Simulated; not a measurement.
## MgH2O2 (model structure): second-harmonic generation and kin

How strongly does MgH2O2 (model structure) double the frequency of light? The structure is a model built here, which may or may not match a known phase.

Calculated with an electronic-structure code; DFT, PBE, plane-wave PAW, default files, scalar-relativistic, independent-particle optical response without local fields.

## 1. The starting structure

The cell holds 5 atoms: 1 Mg, 2 O and 2 H. Cell: a = 3.540 Å, b = 3.540 Å, c = 29.080 Å, α = 90.0°, β = 90.0°, γ = 60.0°. All Ca replaced by Mg in a single layer of CaH2O2. Vacuum lies along c. The height across the vacuum is the one that the program set for its solve, not the one typed.

## 2. Relaxation

The structure was built or cut out here, so it is relaxed before any spectrum is computed.

This step: DFT, PBE, plane-wave PAW, default files, scalar-relativistic, relaxation.

Contents of input.yaml:

```yaml
crystal:
  lattice:
    - [3.53973653, 0.0, 0.0]
    - [1.76986826, 3.06550176, 0.0]
    - [0.0, 0.0, 18.88545421]
  atoms:
    - { symbol: Mg, position: [0.66666667, 0.66666667, 0.52956802] }
    - { symbol: O, position: [0.0, 0.0, 0.47741766] }
    - { symbol: O, position: [0.33333333, 0.33333333, 0.56988978] }
    - { symbol: H, position: [0.0, 0.0, 0.43011022] }
    - { symbol: H, position: [0.33333333, 0.33333333, 0.52221932] }
  periodic: [true, true, false]
kpoints:
  mp_grid: { grid: [9, 9, 1] }
scf:
  occupations: { method: fermi_dirac, width: 0.05 }
hamiltonian:
  xc: pbe
  pseudopotentials: { kind: paw }
output:
  forces: true
  stress: true
relax:
  f_tol: 0.02
  max_steps: 50
  cell: {}
```

Command:

```console
$ dft run input.yaml --threads 4 --pin off --max-ram 8192MiB --backend cpu --events-out ev --progress --plain --runs-dir out
```

Numbers of over 12 decimals in the logs are rounded to 6 here.

The log of the run:

```text
[...]
cell:  # Å, volume = 296.5081 Å³
    - [3.431301, 2.7983188518286196e-9, 0]
    - [1.715650, 2.971593, 0]
    - [0, 0, 29.079601]
  atoms:
    - { symbol: Mg, position: [0.666667, 0.666667, 0.350623] }
    - { symbol: O, position: [-1.2893955822312042e-17, -3.3306690717488644e-17, 0.309030] }
    - { symbol: O, position: [0.333333, 0.333333, 0.370589] }
    - { symbol: H, position: [-1.3665678096901188e-17, -3.3306690716035187e-17, 0.275768] }
    - { symbol: H, position: [0.333333, 0.333333, 0.336557] }
[key lines of the parts left out:]
SCF converged after 5 iterations
Free energy (F): -3092.829804 eV
Fermi energy:    -4.103119 eV
P = ½ c Tr σ = -0.0268 N/m
```

The job ended after 9.1 s (4 threads of AMD EPYC 7R43, shared host; peak memory 0.63 GiB).

With the open boundary the program solves in a cell lengthened to 29.1 Å along the normal; volumes below are of that cell.

The steps of the relaxation:

| step | energy less that of the first step (eV) | largest force component (eV/Å) | volume (Å³) |
| --- | --- | --- | --- |
| 1 | 0.0000 | 4.8924 | 315.54 |
| 2 | -0.4775 | 1.3693 | 306.31 |
| 3 | -0.5517 | 0.4343 | 301.89 |
| 4 | -0.5626 | 0.1564 | 298.55 |
| 5 | -0.5634 | 0.0571 | 298.21 |
| 6 | -0.5639 | 0.0067 | 297.77 |
| 7* | -0.5553 | 0.0051 | 297.77 |
| 8 | -0.5565 | 0.0025 | 296.51 |
| 9* | -0.5557 | 0.0022 | 296.51 |

Relaxation steps marked * repeat the geometry before them on a plane-wave basis chosen anew for their cell, so energy and pressure can jump there.

The run keeps the 6 symmetry operations that it works with, so distortions that break them were not tested.

| cell as run | before | after | change |
| --- | --- | --- | --- |
| a (Å) | 3.540 | 3.431 | -3.1 % |
| b (Å) | 3.540 | 3.431 | -3.1 % |

The atoms that moved most (Å, along periodic axes as changes of fractional coordinates times the final cell, across vacuum about the mean position):

| atom | dx | dy | dz | length |
| --- | --- | --- | --- | --- |
| Mg1 | 0.000 | 0.000 | 0.195 | 0.195 |
| H4 | 0.000 | 0.000 | -0.104 | 0.104 |
| H5 | 0.000 | 0.000 | -0.075 | 0.075 |
| O2 | 0.000 | 0.000 | -0.030 | 0.030 |
| O3 | 0.000 | 0.000 | 0.014 | 0.014 |

The relaxation ends with a largest force component of 0.0022 eV/Å.

## 3. Ground state and bands

First the ground state: is it a metal or has it a gap?

This step: DFT, PBE, plane-wave PAW, default files, scalar-relativistic, ground state.

Contents of input.yaml:

```yaml
crystal:
  lattice:
    - [3.4313005446, 2.8e-09, 0.0]
    - [1.7156502699, 2.9715934411, 0.0]
    - [0.0, 0.0, 29.0796009597]
  atoms:
    - { symbol: Mg, position: [0.6666666667, 0.6666666667, 0.3506230635] }
    - { symbol: O, position: [0.0, 0.0, 0.3090297373] }
    - { symbol: O, position: [0.3333333333, 0.3333333333, 0.370588944] }
    - { symbol: H, position: [0.0, 0.0, 0.2757680286] }
    - { symbol: H, position: [0.3333333333, 0.3333333333, 0.336556962] }
  periodic: [true, true, false]
kpoints:
  mp_grid: { grid: [9, 9, 1] }
  band_path:
    path:
      - [0.0, 0.0, 0.0]
      - [0.0, -0.5, 0.0]
      - [0.33333333, -0.33333333, 0.0]
      - [0.0, 0.0, 0.0]
    npoints: 20
scf:
  occupations: { method: fermi_dirac, width: 0.05 }
  n_extra_bands: 9
hamiltonian:
  xc: pbe
  pseudopotentials: { kind: paw }
output:
  forces: true
  stress: true
  populations: true
  write_bands: true
  write_density: true
  write_potential: true
  elf: true
  volumetric_format: npy
```

The log of the run:

```text
[...]
Crystal: 5 atoms, lattice volume = 296.508 Å³
Basis set: ecut = 420 eV, 5773 PW (Γ), exchange–correlation on 48×48×400 points (8 copies of the dense FFT grid, shifted against one another)
Bands: 21, of which v1, the nominal top of the filled ones, is band 12 counted from 1 (11 counted from 0)
[...]
k-points: 12 of 81 (time reversal used)
[...]
SCF 1 converged in 7 iterations: F = -3092.829804 eV  dr2 = 3.40e-8
[...]
SCF converged after 7 iterations
Free energy (F): -3092.829804 eV
[...]
Fermi energy:    -4.103175 eV
[...]
```

Run time: 4.6 s. Hardware: 4 threads; peak memory 0.69 GiB; 17 s of CPU time.

Numbers from this step:

| Quantity | Value |
| --- | --- |
| free energy | -3092.8298 eV |
| Fermi energy | -4.103 eV |
| gap by band count | 3.787 eV |
| electrons | 24 |
| symmetry operations | 6 |
| gap on the k-mesh | 3.787 eV |
| gap on the path | 3.787 eV |
| least direct gap on the path | 3.787 eV |

There is a gap, 3.79 eV on the path.

## 4. Spectrum

With the density converged, the vertical transitions are summed over the zone.

This step: DFT, PBE, plane-wave PAW, default files, scalar-relativistic, independent-particle optical response without local fields.

input.yaml, the sections that differ from step 3:

```yaml
kpoints:
  mp_grid: { grid: [9, 9, 1] }
scf:
  occupations: { method: fixed }
output:
  optics:
    e_range: [0, 12]
    de: 0.05
    sigma: 0.05
    nscf_kmesh: { grid: [12, 12, 1] }
    bands: { spectra_wanted_up_to: 12 }
# crystal, hamiltonian: as in step 3
```

The log of the run:

```text
[...]
Crystal: 5 atoms, lattice volume = 296.508 Å³
Basis set: ecut = 420 eV, 5773 PW (Γ)
Bands: 17, of which v1, the nominal top of the filled ones, is band 12 counted from 1 (11 counted from 0)
Symmetry: 6 space group operations
[...]
k-points: 12 of 81 (time reversal used)
[...]
SCF iter   1: F=—  HF=-3092.830008 eV  |F-HF|=—  |Δ(HF+E_count)|=         —  Δρ=1.30e-3  dr2=8.56e-3  ethr=1.77e-3  ⟨swp⟩=5.4  Hψ=1004  notcnv=0  defer=33
[...]
SCF iter  10: F=-3092.829887 eV  HF=-3092.829887 eV  |F-HF|=4.55e-12  |Δ(HF+E_count)|=  4.96e-10  Δρ=4.05e-8  dr2=4.06e-12  ethr=1.00e-12  ⟨swp⟩=17.8  Hψ=1282  notcnv=0
SCF 1 converged in 10 iterations: F = -3092.829887 eV  dr2 = 4.06e-12
[...]
NSCF: frozen V_eff on 19 k-points
[...]
output.optics: what the bands over the 41 summed would add to eps1, eps2 and the energy-loss function is held between a lower and an upper bound (10 Lanczos steps). eps1, eps2 and their loss function (loss_summed_bands) are given on every row as the summed bands alone make them. Along an axis, on a row where the two bounds hold the loss function to about 1 % of the greater of itself and 0.5 % of |1/eps|, its cell (loss_completed) is given, with the completed eps1 and eps2 that it is formed of (a cell that is left empty reads nan in the table and null in the record). The two bounds hold it so along every axis on all 241 rows up to 12.000 eV. [rest of the remark cut]
SCF converged after 10 iterations
Free energy (F): -3092.829887 eV
[...]
Internal energy: -3092.829887 eV  (E = F + TS)
E sigma→0 (E₀):  -3092.829887 eV
Fermi energy:    -6.072357 eV
[...]
--- Band table (eV; the first three rows and the last of 12) ---
  k-point 0: bands = [... 8 lower, -7.2439, -7.2439, -6.0724, -6.0724, -2.2848 (-2.2848°), -0.8568, -0.3792, 0.3569, ... 1 higher]
  k-point 1: bands = [... 8 lower, -7.3128, -7.3071, -6.3081, -6.0737, -1.9893 (-1.9893°), -0.6102, -0.1343, 0.5528, ... 1 higher]
  k-point 2: bands = [... 8 lower, -7.5683, -7.4551, -6.6962, -6.0863, -1.2782 (-1.2782°), 0.0723, 0.5692, 1.1424, ... 1 higher]
  k-point 11: bands = [... 8 lower, -8.8411, -7.4550, -6.7854, -6.6756, 2.3591, 3.2350 (3.2350°), 3.3317 (3.3317°), 4.1066, ... 1 higher]
  ° read free of the cell's end (the report's vacuum.weakly_bound_levels)
```

It took 15 s on 4 threads; peak memory 1.1 GiB.

In the SCF lines HF is the Harris–Foulkes energy and dr2 the Hartree energy of the density residual, in eV; the loop may stop once dr2 is under the threshold and the program's other checks hold. Hψ counts applications of the Hamiltonian.

This step gave:

| Quantity | Value |
| --- | --- |
| static polarisability along x | 0.6230 Å |
| onset (0.5 % absorbance, or the direct gap if higher) | 3.788 eV |
| strongest absorbance peak | 11.04 eV |
| peak absorbance | 10.06 % |
| least direct gap on the mesh | 3.788 eV |
| bands summed | 41 |
| spectra valid up to | 16.01 eV |
| program's estimate of the k-sum error in Im epsilon | 0.08 % |
| electrons in the f-sum | 6.512 |

The absorbance of the free sheet, E ∥ x or y has structure finer than the step of the table below, so its rows give means over 0.25 eV, whole bins alone (the curve runs from 0 to 12 eV). Peaks (eV: height): 10.650: 6.91, 11.050: 10.0, 11.250: 9.85, 11.850: 9.98.

The absorbance of the free sheet, E ∥ x or y by photon energy; means over each step:

| photon energy (eV) | absorbance of the free sheet, E ∥ x or y (%) |
| --- | --- |
| 3.50 | 0 |
| 3.75 | 0.528 |
| 4.00 | 1.32 |
| 4.25 | 1.08 |
| 4.50 | 0.882 |
| 4.75 | 0.729 |
| 5.00 | 0.632 |
| 5.25 | 0.967 |
| 5.50 | 1.04 |
| 5.75 | 1.42 |
| 6.00 | 1.52 |
| 6.25 | 1.43 |
| 6.50 | 1.42 |
| 6.75 | 1.42 |
| 7.00 | 1.62 |
| 7.25 | 2.15 |
| 7.50 | 2.51 |
| 7.75 | 2.42 |
| 8.00 | 2.30 |
| 8.25 | 2.31 |
| 8.50 | 2.74 |
| 8.75 | 3.06 |
| 9.00 | 2.88 |
| 9.25 | 3.55 |
| 9.50 | 3.90 |
| 9.75 | 3.83 |
| 10.00 | 3.80 |
| 10.25 | 4.46 |
| 10.50 | 5.17 |
| 10.75 | 5.92 |
| 11.00 | 8.36 |
| 11.25 | 8.46 |
| 11.50 | 5.80 |
| 11.75 | 8.32 |

## 5. Second-order susceptibility

The static χ(2) follows from first-order wave functions by the 2n+1 theorem, local fields included.

This step: DFT, PBE, plane-wave PAW, default files, scalar-relativistic, static second-order response by perturbation theory.

input.yaml, as its differences from that of step 4:

```diff
@@ -19,8 +19,3 @@
   pseudopotentials: { kind: paw }
-output:
-  optics:
-    e_range: [0, 12]
-    de: 0.05
-    sigma: 0.05
-    nscf_kmesh: { grid: [12, 12, 1] }
-    bands: { spectra_wanted_up_to: 12 }
+dielectric:
+  raman: true
```

The log of the run:

```text
[...]
Crystal: 5 atoms, lattice volume = 296.508 Å³
Basis set: ecut = 420 eV, 5773 PW (Γ), exchange–correlation on 48×48×400 points (8 copies of the dense FFT grid, shifted against one another)
Bands: 17, of which v1, the nominal top of the filled ones, is band 12 counted from 1 (11 counted from 0)
[...]
k-points: 25 of 81 (irreducible under 2 space group operations, time reversal used)
[...]
SCF 1 converged in 10 iterations: F = -3092.829804 eV  dr2 = 1.93e-12
[...]
DFPT response loops at Γ: preconditioner auto → none (the input reference at scf.mixing.eps_inf says where Resta's filter doesn't serve); β = 0.50; Broyden in place of MSR1
[...]
Bands: 13, of which v1, the nominal top of the filled ones, is band 12 counted from 1 (11 counted from 0)
k-points: 30 of 100 (irreducible under 2 space group operations, time reversal used)
[...]
SCF 1 converged in 6 iterations: F = -3092.831930 eV  dr2 = 3.01e-11
[...]
SCF converged after 10 iterations
[...]
Free energy (F): -3092.829804 eV
[...]
Fermi energy:    -6.072401 eV
[...]
ε∞ (high-frequency dielectric tensor):
[...]
α∞ (the layer's polarisability for a field applied outside it; Å, Gaussian; ε∞ is over the cell's 29.080 Å):
[...]
```

The job ended after 84 s (4 threads; peak memory 1.8 GiB; 5.2 min of CPU time).

This step gave:

```
largest chi(2) component at low energy : 0.5465 nm pm/V
```

Static second-order susceptibility; symmetry ties some of these components together, cell value times cell height. Chi2, by row:

| component | χ(2) (nm·pm/V) |
| --- | --- |
| xxy | -0.07 |
| xxz | 0.55 |
| yyy | 0.07 |
| yyz | 0.55 |
| zzz | 0.33 |

## 6. Summary of results

| Quantity | Value |
| --- | --- |
| gap on the path | 3.79 eV |
| least direct gap on the path | 3.79 eV |
| static polarisability along x | 0.623 Å |
| onset (0.5 % absorbance, or the direct gap if higher) | 3.79 eV |
| strongest absorbance peak | 11.0 eV |
| peak absorbance | 10.1 % |
| largest chi(2) component at low energy (second-order susceptibility) | 0.546 nm pm/V |

In words: The largest component at low energy is 0.546 nm pm/V. In the base spectrum excitons and phonon-assisted transitions are missing, and so are local fields; PBE gaps are as a rule too small, which pulls the onset down and the polarisability up. In the base run ε includes the program's bounded estimate of what the bands above those summed add. In the base run the cell is 29.1 Å high, and the in-plane polarisability is (ε − 1) times that height over 4π; a run in another cell uses its own height.

[Logs are printed without paths, hosts, clocks, repeated set-up lines and the standing remarks that a program may print on its own settings, such as how far it seeks lower states.]

[Hosts, paths, dates, database ids (printed as entryN), source tags and the programs' standing remarks are cut or masked in the printed files.]
